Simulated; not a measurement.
# Angle-resolved view of the (100) face of wurtzite AlN (16-atom slab), part 4 of 4

How far below the vacuum do the levels of the (100) face of wurtzite AlN (16-atom slab) lie, and where along the normal do they sit?

DFT, PBE, plane-wave PAW, default files, scalar-relativistic.

So far, work function, upper face (eV): step 3 (relaxing the atoms) 5.15; step 4 (layer-resolved bands, DOS and potential) 5.17.

**5. Core levels by total-energy differences**

System of this step: AlN. The cell holds 32 atoms: 16 N and 16 Al. Its edges and angles: a = 6.226 Å, b = 4.981 Å, c = 25.885 Å, α = 90.0°, β = 90.0°, γ = 90.0°. It derives from AlN. How the cell was made: stoichiometric; both faces alike. Regions: L1, 4 atoms (2 Al and 2 N); L2, 4 atoms (2 N and 2 Al); L3, 4 atoms (2 N and 2 Al); mid, 8 atoms (4 Al and 4 N); rest, 12 atoms (6 Al and 6 N). Vacuum lies along c.

XPS shifts tell sites apart. Each chosen atom gets a core hole in a self-consistent pass of its own, in a cell repeated 2×1×1 to part the hole from its images.

input.yaml

```yaml
crystal:
  lattice:
    - [6.226, 0.0, 0.0]
    - [0.0, 4.981, 0.0]
    - [0.0, 0.0, 25.885102634]
  atoms:
    - { symbol: N_h, position: [0.125, 0.6165648006, 0.6945672577] }
    - { symbol: "N", position: [0.625, 0.6165648006, 0.6945672577] }
    - { symbol: Al_h, position: [0.125, -0.0272819337, 0.688085798] }
    - { symbol: Al, position: [0.625, -0.0272819337, 0.688085798] }
    - { symbol: Al_h, position: [0.125, 0.5075716564, 0.6247802492] }
    - { symbol: Al, position: [0.625, 0.5075716564, 0.6247802492] }
    - { symbol: N_h, position: [0.125, 0.1239379556, 0.6223857047] }
    - { symbol: "N", position: [0.625, 0.1239379556, 0.6223857047] }
    - { symbol: Al_h, position: [0.375, -0.0006812043, 0.5867216588] }
    - { symbol: Al, position: [0.875, -0.0006812043, 0.5867216588] }
    - { symbol: N_h, position: [0.375, 0.6187134597, 0.5869506702] }
    - { symbol: "N", position: [0.875, 0.6187134597, 0.5869506702] }
    - { symbol: Al, position: [0.375, 0.5, 0.517358357] }
    - { symbol: Al, position: [0.875, 0.5, 0.517358357] }
    - { symbol: N_h, position: [0.375, 0.12, 0.517358357] }
    - { symbol: "N", position: [0.875, 0.12, 0.517358357] }
    - { symbol: Al, position: [0.125, 0.0, 0.482641643] }
    - { symbol: Al, position: [0.625, 0.0, 0.482641643] }
    - { symbol: "N", position: [0.125, 0.62, 0.482641643] }
    - { symbol: "N", position: [0.625, 0.62, 0.482641643] }
    - { symbol: Al, position: [0.125, 0.4993187957, 0.4132783412] }
    - { symbol: Al, position: [0.625, 0.4993187957, 0.4132783412] }
    - { symbol: "N", position: [0.125, 0.1187134597, 0.4130493298] }
    - { symbol: "N", position: [0.625, 0.1187134597, 0.4130493298] }
    - { symbol: Al, position: [0.375, 0.0075716564, 0.3752197508] }
    - { symbol: Al, position: [0.875, 0.0075716564, 0.3752197508] }
    - { symbol: "N", position: [0.375, 0.6239379556, 0.3776142953] }
    - { symbol: "N", position: [0.875, 0.6239379556, 0.3776142953] }
    - { symbol: Al, position: [0.375, 0.4727180663, 0.311914202] }
    - { symbol: Al, position: [0.875, 0.4727180663, 0.311914202] }
    - { symbol: "N", position: [0.375, 0.1165648006, 0.3054327423] }
    - { symbol: "N", position: [0.875, 0.1165648006, 0.3054327423] }
kpoints:
  mp_grid: { grid: [4, 6, 1] }
scf:
  occupations: { method: fermi_dirac, width: 0.02 }
  n_extra_bands: 13
hamiltonian:
  xc: pbe
  pseudopotentials: { kind: paw }
output:
  forces: true
  write_potential: true
  volumetric_format: []
  core_levels:
    shells: { N_h: "1s", Al_h: "2p" }
    counted_from: fermi_level
    add_spin: always
```

The run is started by

```sh
> dft run input.yaml --threads 4 --pin off --max-ram 14336MiB --backend cpu --events-out ev --progress --plain --runs-dir out
```

Numbers of over 12 decimals in the logs are rounded to 6 here.

Output:

```text
[...]
Crystal: 32 atoms, lattice volume = 802.741 Å³
Basis set: ecut = 420 eV, 15739 PW (Γ), exchange–correlation on 90×72×360 points (8 copies of the dense FFT grid, shifted against one another)
Bands: 77, of which v1, the nominal top of the filled ones, is band 64 counted from 1 (63 counted from 0)
Symmetry: 1 space group operations
[...]
k-points: 14 of 24 (time reversal used)
[...]
SCF iter   1: F=—  HF=-14767.381812 eV  |F-HF|=—  |Δ(HF+E_count)|=         —  Δρ=4.38e-3  dr2=2.17e-1  ethr=1.77e-3  ⟨swp⟩=10.5  Hψ=6125  notcnv=0  defer=8
[...]
SCF iter   9: F=-14767.360099 eV  HF=-14767.360099 eV  |F-HF|=3.83e-7  |Δ(HF+E_count)|=   5.82e-7  Δρ=1.49e-6  dr2=1.58e-8  ethr=7.81e-11  ⟨swp⟩=26.0  Hψ=10546  notcnv=0
SCF 1 converged in 9 iterations: F = -14767.360099 eV  dr2 = 1.58e-8
[...]
── core hole 1/7: 1s of N_h 0 ──
── 1s of N_h 0: 393.683 eV over the cell without the hole, in 26 iterations ──
── core hole 2/7: 2p of Al_h 2 ──
── 2p of Al_h 2: 72.392 eV over the cell without the hole, in 30 iterations ──
── core hole 3/7: 2p of Al_h 4 ──
── 2p of Al_h 4: 72.608 eV over the cell without the hole, in 9 iterations ──
── core hole 4/7: 1s of N_h 6 ──
── 1s of N_h 6: 395.628 eV over the cell without the hole, in 54 iterations ──
── core hole 5/7: 2p of Al_h 8 ──
── 2p of Al_h 8: 73.351 eV over the cell without the hole, in 56 iterations ──
── core hole 6/7: 1s of N_h 10 ──
── 1s of N_h 10: 395.673 eV over the cell without the hole, in 23 iterations ──
── core hole 7/7: 1s of N_h 14 ──
── 1s of N_h 14: 396.279 eV over the cell without the hole, in 40 iterations ──
SCF converged after 9 iterations
Free energy (F): -14767.360099 eV
[...]
Internal energy: -14767.352847 eV  (E = F + TS)
E sigma→0 (E₀):  -14767.356473 eV
Entropy (-TS):   -0.007252 eV (-0.227 meV/atom)
Fermi energy:    0.676641 eV
[...]
--- Forces (eV/Å), atoms counted from 1 ---
  atom   1  N_h      0.00000023     0.00237199    -0.04136594
  atom   2  N       -0.00000056     0.00237515    -0.04136682
  atom   3  Al_h    -0.00000010    -0.00723316     0.02467893
  atom   4  Al       0.00000025    -0.00723515     0.02467973
  atom   5  Al_h    -0.00000175    -0.00483157     0.00777158
  atom   6  Al       0.00000028    -0.00483101     0.00777333
  atom   7  N_h      0.00000096    -0.00127760    -0.00120910
  atom   8  N       -0.00000070    -0.00127885    -0.00120822
  atom   9  Al_h     0.00000029     0.00380243     0.01119250
  atom  10  Al       0.00000102     0.00380059     0.01119338
  atom  11  N_h     -0.00000131     0.01128299     0.00169207
  atom  12  N        0.00000102     0.01128332     0.00169129
  atom  13  Al      -0.00000139     0.13890164     0.27581212
  atom  14  Al       0.00000232     0.13890332     0.27581326
  atom  15  N_h     -0.00000172    -0.14302757     0.18584729
  atom  16  N        0.00000158    -0.14302682     0.18584812
  atom  17  Al       0.00000027     0.13889999    -0.27581299
  atom  18  Al      -0.00000114     0.13890291    -0.27581374
  atom  19  N        0.00000030    -0.14302630    -0.18584667
  atom  20  N       -0.00000037    -0.14302747    -0.18584845
  atom  21  Al      -0.00000099     0.00380228    -0.01119146
  atom  22  Al      -0.00000033     0.00380122    -0.01119370
  atom  23  N       -0.00000003     0.01128289    -0.00169021
  atom  24  N       -0.00000009     0.01128302    -0.00169310
  atom  25  Al       0.00000113    -0.00483185    -0.00776985
  atom  26  Al       0.00000041    -0.00483147    -0.00777252
  atom  27  N        0.00000132    -0.00127816     0.00120889
  atom  28  N       -0.00000152    -0.00127755     0.00120834
  atom  29  Al      -0.00000012    -0.00723071    -0.02467897
  atom  30  Al       0.00000000    -0.00723493    -0.02467862
  atom  31  N        0.00000064     0.00237203     0.04136214
  atom  32  N       -0.00000085     0.00237297     0.04136713
  max |Σ_I F_I| component: 4.14e-5 eV/Å
--- Band table (eV; the first three rows and the last of 14) ---
  k-point 0: bands = [... 60 lower, -0.6789, -0.6789, -0.1010, 0.1762, 0.8339, 0.8368, 2.2298, 2.2298, ... 9 higher]
  k-point 1: bands = [... 60 lower, -0.6600, -0.6600, 0.2210, 0.3288, 0.8331, 0.8359, 2.0001, 2.0001, ... 9 higher]
  k-point 2: bands = [... 60 lower, -0.6554, -0.6554, 0.5766, 0.6071, 0.8328, 0.8347, 1.6394, 1.6394, ... 9 higher]
  k-point 13: bands = [... 60 lower, -0.5446, -0.5446, -0.5446, -0.5446, 1.2429, 1.2429, 1.2429, 1.2429, ... 9 higher]
--- Core levels from the Fermi level (as output.core_levels.counted_from types it; a hole's nearest image at 5.0 Å) ---
  the holes have spin, as output.core_levels.add_spin types it
  atom         alike  shell      binding/eV   shift/eV difference/eV images/eV   SCF
  N_h 0            1     1s         393.683     -1.990       393.683         –    26
  Al_h 2           1     2p          72.392     +0.000        72.392         –    30
  Al_h 4           1     2p          72.608     +0.216        72.608         –     9
  N_h 6            1     1s         395.628     -0.045       395.628         –    54
  Al_h 8           1     2p          73.351     +0.959        73.351         –    56
  N_h 10           1     1s         395.673     +0.000       395.673         –    23
  N_h 14           1     1s         396.279     +0.606       396.279         –    40
  the dataset of N_h with a 1s hole: scattering error 0.002 eV (0.002 eV in the local channel); free atom: scalar-relativistic, large and small components
  the dataset of Al_h with a 2p hole: scattering error 0.001 eV (0.004 eV in the local channel); free atom: scalar-relativistic, large and small components
  the two lines of Al_h's 2p: 2p1/2 +0.276 eV and 2p3/2 -0.138 eV off its levels, 1 : 2 in strength
  N_h 0 1s: stability_check_not_made
  Al_h 4 2p: lower_state_not_reached
  N_h 6 1s: stability_check_not_made
  Al_h 8 2p: stability_check_not_made
  N_h 14 1s: magnetization_residual_over_threshold, negative_dielectric_reading
```

The job ended after 1.6 h (4 threads of Intel Xeon at 2.50GHz (Skylake/Cascade Lake), shared host; peak memory 4.1 GiB).

Numbers from this step:

| Item | Value |
| --- | --- |
| free energy | -14767.3601 eV |
| energy at zero smearing | -14767.3565 eV |
| smearing term TS | 0.007252 eV |
| symmetry operations | 1 |

Levels are total-energy differences with one electron taken from the core. The electron goes to the Fermi level, so the difference is a binding energy from E_F. The hole's nearest image is 5.0 Å away.

```tsv
atom	region	shell	level (eV)	shift (eV)	j lines (eV)	doubts
N1	layer 1	1s	393.68	-2.60	-	stability check not made
Al3	layer 1	2p	72.39	-0.96	72.67 / 72.25	-
Al5	layer 2	2p	72.61	-0.74	72.88 / 72.47	lower state not reached
N7	layer 2	1s	395.63	-0.65	-	stability check not made
Al9	layer 3	2p	73.35	+0.00	73.63 / 73.21	stability check not made
N11	layer 3	1s	395.67	-0.61	-	-
N15	middle	1s	396.28	+0.00	-	magnetization residual over threshold, negative dielectric reading
```

Levels of p, d and f shells are means over their two j lines, weighted by degeneracy; the splitting comes from the atom's own solve. Shifts count from the last listed atom of each element.

The N 1s lines of the listed atoms alone (other atoms of the cell aren't counted), as Gaussians 0.8 eV wide, no depth weighting. Intensity against N 1s level; read off at these points:

N 1s level (eV), intensity (%) and a bar:
```
  392.250          0 
  392.500          0 
  392.750          1 
  393.000          6 ##
  393.250         20 ######
  393.500         39 ############
  393.682         45 ##############
  393.750         44 #############
  394.000         29 #########
  394.250         11 ###
  394.500          3 #
  394.750          3 #
  395.000         15 ####
  395.250         46 ##############
  395.500         85 ##########################
  395.719        100 ##############################
  395.750        100 ##############################
  396.000         86 ##########################
  396.250         64 ###################
  396.500         41 ############
  396.750         18 #####
  397.000          5 #
  397.250          1 
  397.500          0 
  397.750          0
```

The Al 2p lines of the listed atoms alone (other atoms of the cell aren't counted), as Gaussians 0.3 eV wide, no depth weighting. Intensity against Al 2p level; read off at these points:

```tsv
Al 2p level (eV)	intensity (%)
71.70	0.00571
71.80	0.125
71.90	1.50
72.00	9.71
72.10	34.8
72.20	71.3
72.30	94.5
72.40	100.0
72.50	93.6
72.60	76.3
72.70	60.0
72.80	51.3
72.90	45.0
73.00	41.6
73.10	55.5
73.20	71.1
73.30	56.8
73.40	31.0
73.50	26.7
73.60	34.7
73.63	35.2
73.70	29.8
73.80	14.0
73.90	3.57
74.00	0.498
74.10	0.0370
74.20	0.00151
```

**6. What came out**

```yaml
work_function: 5.17 eV
states_held_at_the_top: 0.11 eV at Y (49 % on each face); 0.16 eV at Γ (50 % on each face); 0.16 eV at Γ (49 % on each face); 0.82 eV at S (47 % on each face)
n_core_shifts_among_the_listed_atoms_from_the_last_listed_one: -2.60 to +0.00 eV
al_core_shifts_among_the_listed_atoms_from_the_last_listed_one: -0.96 to +0.00 eV
```

What this shows: The Fermi level of the (100) face of wurtzite AlN (16-atom slab) lies 5.17 eV below the vacuum. 9 levels of weight over 0.3 between −3.0 and 3.0 eV at the labelled points keep to the outer layers (over 36 % in the top region, under 6 % in the middle), as surface states do; of these the nearest to the zero is at 0.11 eV (Y), an empty state that only inverse or two-photon photoemission would see. Core shifts: N -2.60 to +0.00 eV; Al -0.96 to +0.00 eV. Among the sites run, the most bound N 1s level is that of N15 (middle), bonded to 4 Al; the least bound, 2.60 eV shallower, that of N1 (layer 1), bonded to 2 Al. Electronegativity alone would give the other order, so something outweighs it here, such as the screening of the hole. Among the sites run, the most bound Al 2p level is that of Al9 (layer 3), bonded to 4 N; the least bound, 0.96 eV shallower, that of Al3 (layer 1), bonded to 2 N. That is the order that electronegative neighbours give as a rule, though screening of the hole enters too. At 21.2 eV the valence spectrum has its highest listed peaks within 10.8 eV at 1.4 eV (N 2p), 2.5 eV (N 2p), 4.0 eV (N 2p), 4.6 eV (N 2p) and 6.0 eV (N 2p). At 1486.7 eV the valence spectrum has its highest listed peaks within 13 eV at 2.6 eV (N 2p), 3.1 eV (mixed, N 2p leading), 4.0 eV (mixed, Al 3s leading), 4.7 eV (mixed, Al 3s leading) and 6.0 eV (Al 3s), and the deeper N 2s line at 14.4 eV is higher still. The shell named is the one with most of the intensity, cross sections included, not always the one with most states there. In the main run, from 1486.7 eV towards hard X-rays the Al 3s share grows by 13 points, as its cross section falls more slowly with photon energy than those of the shells it gains on. The slab's own atoms span 10.1 Å, so bulk bands appear as a few quantum-well levels, and states of the two faces can mix.

[Logs are printed without paths, hosts, clocks, repeated set-up lines and the standing remarks that a program may print on its own settings, such as how far it seeks lower states.]

[Hosts, paths, dates, database ids (printed as entryN), source tags and the programs' standing remarks are cut or masked in the printed files.]

[Maps of the electrostatic potential energy from the program leave out the sawtooth potential of an applied field or a dipole correction, so their vacuum need not be flat; work functions include it.]
